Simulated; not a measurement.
# Si3N4 (Fd-3m): G0W0 under other settings, part 2 of 2

A base run on Si3N4 (Fd-3m), then changed inputs.

G0W0 on PBE, plane waves, PAW; PAW set soft_1. Known limits of the many-body steps: not at the basis limit; coarse k mesh.

So far. Step 2 (The base run: 2×2×2 mesh, 268 empty bands, screening to …): The gap on the mesh goes from 3.33 eV to 4.45 eV, a correction of +1.12 eV. Between the two edge states, bare exchange in place of the xc potential would open the gap by 9.01 eV, and correlation takes back 7.89 eV. Step 3 (Variant: norm-conserving files, smooth pair densities): The G0W0 gap on the mesh is 4.181 eV.

## (5) Variant: all filled levels at the zone centre

The input, input.yaml:

```yaml
crystal:
  lattice:
    - [0.0, 3.893718, 3.893718]
    - [3.893718, 0.0, 3.893718]
    - [3.893718, 3.893718, 0.0]
  atoms:
    - { symbol: Si, position: [0.125, 0.125, 0.625] }
    - { symbol: Si, position: [0.125, 0.625, 0.125] }
    - { symbol: Si, position: [0.625, 0.125, 0.125] }
    - { symbol: Si, position: [0.125, 0.125, 0.125] }
    - { symbol: Si, position: [0.75, 0.75, 0.75] }
    - { symbol: Si, position: [0.5, 0.5, 0.5] }
    - { symbol: "N", position: [0.367563, 0.367563, 0.367563] }
    - { symbol: "N", position: [0.352689, 0.882437, 0.882437] }
    - { symbol: "N", position: [0.882437, 0.882437, 0.352689] }
    - { symbol: "N", position: [0.882437, 0.352689, 0.882437] }
    - { symbol: "N", position: [0.367563, 0.367563, 0.897311] }
    - { symbol: "N", position: [0.367563, 0.897311, 0.367563] }
    - { symbol: "N", position: [0.882437, 0.882437, 0.882437] }
    - { symbol: "N", position: [0.897311, 0.367563, 0.367563] }
kpoints:
  mp_grid: { grid: [2, 2, 2] }
hamiltonian:
  xc: pbe
  pseudopotentials: { kind: paw, paw: { folder: soft_1 } }
scf:
  occupations: { method: fixed }
gw:
  n_empty_bands: 268
  ecut_chi: 100
  qp_bands: [lowest, c2]
  qp_kpoints: [[0, 0, 0]]
  screening: { model: contour_deformation }
```

The run is started by

```sh
$ dft run input.yaml --threads 2 --pin off --max-ram 92160MiB --backend cuda --events-out ev --progress --plain --runs-dir out --devices 1 --max-vram 13GiB
```

Numbers of over 12 decimals in the logs are rounded to 6 here.

Output:

```text
GPUs: using 1 of 1 available (devices: 1).
[...]
GPU FFT provider: cuFFT
GPU libraries: cuBLAS 13.8.2, cuFFT 12.4.0, cuSOLVER 12.3.4
Crystal: 14 atoms, lattice volume = 118.066 Å³
Basis set: ecut = 420 eV, 2277 PW (Γ)
Bands: 46, of which v1, the nominal top of the filled ones, is band 32 counted from 1 (31 counted from 0)
Symmetry: 48 space group operations
[...]
k-points: 3 of 8
[...]
GPU buffer pool allocated for 64000 grid points (all kernels)
[...]
SCF iter   1: F=—  HF=-6907.929516 eV  |F-HF|=—  |Δ(HF+E_count)|=         —  Δρ=1.53e-1  dr2=2.86e1  ethr=3.10e-3  ⟨swp⟩=4.7  Hψ=571  notcnv=0  defer=29
[...]
SCF iter   8: F=-6899.110438 eV  HF=-6899.110438 eV  |F-HF|=4.68e-9  |Δ(HF+E_count)|=   1.35e-7  Δρ=2.23e-6  dr2=4.41e-9  ethr=1.56e-10  ⟨swp⟩=17.0  Hψ=821  notcnv=0
SCF 1 converged in 8 iterations: F = -6899.110438 eV  dr2 = 4.41e-9
[...]
0     1     -7.7489   -27.0317     9.2062   -16.4970  0.7486    -9.1396    -9.0774  root
     0     2     -4.4734   -27.7829     8.6304   -18.0391  0.7382    -5.5860    -5.5868  root
     0     3     -3.5527   -27.9068     8.5004   -18.2762  0.7561    -4.6965    -4.6829  root
     0     4     -3.5527   -27.9068     8.5004   -18.2762  0.7561    -4.6965    -4.6829  root
     0     5     -3.5527   -27.9068     8.5004   -18.2762  0.7561    -4.6965    -4.6829  root
     0     6     -2.5822   -28.1814     8.2901   -18.8318  0.7528    -3.6585    -3.6416  root
     0     7     -2.5822   -28.1814     8.2901   -18.8318  0.7528    -3.6585    -3.6416  root
     0     8     -2.5822   -28.1814     8.2901   -18.8318  0.7528    -3.6585    -3.6416  root
[...]
0    31     10.9872   -22.6892     3.5309   -18.6949  0.8012    10.5225    10.5239  root
     0    32     10.9872   -22.6892     3.5309   -18.6949  0.8012    10.5225    10.5239  root
     0    33     14.3199    -8.3543    -4.3583   -13.3680  0.8325    14.9777    14.9753  root
     0    34     14.3199    -8.3543    -4.3583   -13.3680  0.8325    14.9777    14.9753  root
[key lines of the parts left out:]
SCF converged after 8 iterations
Free energy (F): -6899.110438 eV
Fermi energy:    10.987221 eV
```

Elapsed: 6.4 s, on 1 × NVIDIA H100 80GB HBM3 (shared by 6 runs) with 2 threads of AMD EPYC 7R13 (Zen 3), shared host; peak memory 1.1 GiB.

Absolute levels on the run's own zero. QP, by row:

| k index | band | KS (eV) | Sigma_x (eV) | Sigma_c (eV) | Vxc (eV) | Z | QP linearised (eV) | QP (eV) | source | doubts |
| --- | --- | --- | --- | --- | --- | --- | --- | --- | --- | --- |
| 0 | 1 | -7.749 | -27.03 | 9.206 | -16.5 | 0.7486 | -9.14 | -9.077 | root |  |
| 0 | 2 | -4.473 | -27.78 | 8.63 | -18.04 | 0.7382 | -5.586 | -5.587 | root |  |
| 0 | 3 | -3.553 | -27.91 | 8.5 | -18.28 | 0.7561 | -4.697 | -4.683 | root |  |
| 0 | 4 | -3.553 | -27.91 | 8.5 | -18.28 | 0.7561 | -4.697 | -4.683 | root |  |
| 0 | 5 | -3.553 | -27.91 | 8.5 | -18.28 | 0.7561 | -4.697 | -4.683 | root |  |
| 0 | 6 | -2.582 | -28.18 | 8.29 | -18.83 | 0.7528 | -3.659 | -3.642 | root |  |
| 0 | 7 | -2.582 | -28.18 | 8.29 | -18.83 | 0.7528 | -3.659 | -3.642 | root |  |
| 0 | 8 | -2.582 | -28.18 | 8.29 | -18.83 | 0.7528 | -3.659 | -3.642 | root |  |
| 0 | 9 | 0.5368 | -22.04 | 5.678 | -15.27 | 0.7397 | -0.5849 | -0.5623 | root |  |
| 0 | 10 | 1.563 | -22.31 | 5.427 | -15.8 | 0.7471 | 0.4766 | 0.4777 | root |  |
| 0 | 11 | 2.143 | -21.77 | 5.553 | -15.12 | 0.7598 | 1.027 | 1.048 | root |  |
| 0 | 12 | 2.143 | -21.77 | 5.553 | -15.12 | 0.7598 | 1.027 | 1.048 | root |  |
| 0 | 13 | 2.143 | -21.77 | 5.553 | -15.12 | 0.7598 | 1.027 | 1.048 | root |  |
| 0 | 14 | 3.832 | -21.19 | 5.135 | -15 | 0.7499 | 2.78 | 2.778 | root |  |
| 0 | 15 | 3.832 | -21.19 | 5.135 | -15 | 0.7499 | 2.78 | 2.778 | root |  |
| 0 | 16 | 6.842 | -22.26 | 4.173 | -17.24 | 0.7874 | 5.988 | 5.995 | root |  |
| 0 | 17 | 6.842 | -22.26 | 4.173 | -17.24 | 0.7874 | 5.988 | 5.995 | root |  |
| 0 | 18 | 6.842 | -22.26 | 4.173 | -17.24 | 0.7874 | 5.988 | 5.995 | root |  |
| 0 | 19 | 8.695 | -21.95 | 3.997 | -17.18 | 0.7917 | 7.923 | 7.928 | root |  |
| 0 | 20 | 8.695 | -21.95 | 3.997 | -17.18 | 0.7917 | 7.923 | 7.928 | root |  |
| 0 | 21 | 8.695 | -21.95 | 3.997 | -17.18 | 0.7917 | 7.923 | 7.928 | root |  |
| 0 | 22 | 9.152 | -22.48 | 3.689 | -18.18 | 0.7992 | 8.541 | 8.544 | root |  |
| 0 | 23 | 9.152 | -22.48 | 3.689 | -18.18 | 0.7992 | 8.541 | 8.544 | root |  |
| 0 | 24 | 9.152 | -22.48 | 3.689 | -18.18 | 0.7992 | 8.541 | 8.544 | root |  |
| 0 | 25 | 10.25 | -22.1 | 3.673 | -17.88 | 0.798 | 9.707 | 9.709 | root |  |
| 0 | 26 | 10.25 | -22.1 | 3.673 | -17.88 | 0.798 | 9.707 | 9.709 | root |  |
| 0 | 27 | 10.87 | -22.31 | 3.613 | -18.21 | 0.7993 | 10.38 | 10.38 | root |  |
| 0 | 28 | 10.87 | -22.31 | 3.613 | -18.21 | 0.7993 | 10.38 | 10.38 | root |  |
| 0 | 29 | 10.87 | -22.31 | 3.613 | -18.21 | 0.7993 | 10.38 | 10.38 | root |  |
| 0 | 30 | 10.99 | -22.69 | 3.531 | -18.69 | 0.8012 | 10.52 | 10.52 | root |  |
| 0 | 31 | 10.99 | -22.69 | 3.531 | -18.69 | 0.8012 | 10.52 | 10.52 | root |  |
| 0 | 32 | 10.99 | -22.69 | 3.531 | -18.69 | 0.8012 | 10.52 | 10.52 | root |  |
| 0 | 33 | 14.32 | -8.354 | -4.358 | -13.37 | 0.8325 | 14.98 | 14.98 | root |  |
| 0 | 34 | 14.32 | -8.354 | -4.358 | -13.37 | 0.8325 | 14.98 | 14.98 | root |  |

Against the base:

| setting | base | variant |
| --- | --- | --- |
| levels asked | v4 to c4 | lowest to c2 |
| points asked | band edges | [[0, 0, 0]] |

## (6) Outcome

```
base                                         : 4.45 eV, 11 s
norm-conserving files, smooth pair densities : 4.18 eV, 8.9 s
wider window of levels                       : direct gap at the listed points 4.45 eV, 6 s
all filled levels at the zone centre         : direct gap at the listed points 4.45 eV, 6.4 s
```

In words: Norm-conserving files, smooth pair densities: the gap moves by −0.27 eV (the plane-wave cutoff goes from 420 to 1240 eV). The variant differs from the base in files, empty bands, screening cutoff and pair densities together, so the change can't be laid to one of them. Wider window of levels: only the listed points were computed; the least direct gap there is 4.45 eV, with levels asked and points asked changed against the base. All filled levels at the zone centre: only the listed points were computed; the least direct gap there is 4.45 eV, with levels asked and points asked changed against the base. All runs here use a coarse mesh and modest cutoffs; they test settings and are not final values. The 2×2×2 mesh is coarse for this cell (its supercell is 11 Å along the shortest edge). The RPA ε∞ on it, from the PBE start, is 6.22; such meshes misread the long-range screening, most where the gap is narrow.

[Paths, hosts, dates, memory and timing lines, banners, echoed tables and standing remarks are left out of the program output.]

[Logs are printed without paths, hosts, clocks, repeated set-up lines and the standing remarks that a program may print on its own settings, such as how far it seeks lower states.]

[Runs of the session that timed out or met a known fault of the program may be left out.]

[Cells called generated may have been cut or substituted from an entry of the Crystallography Open Database or the Materials Project.]

[Hosts, paths, dates, database ids (printed as entryN), source tags and the programs' standing remarks are cut or masked in the printed files.]
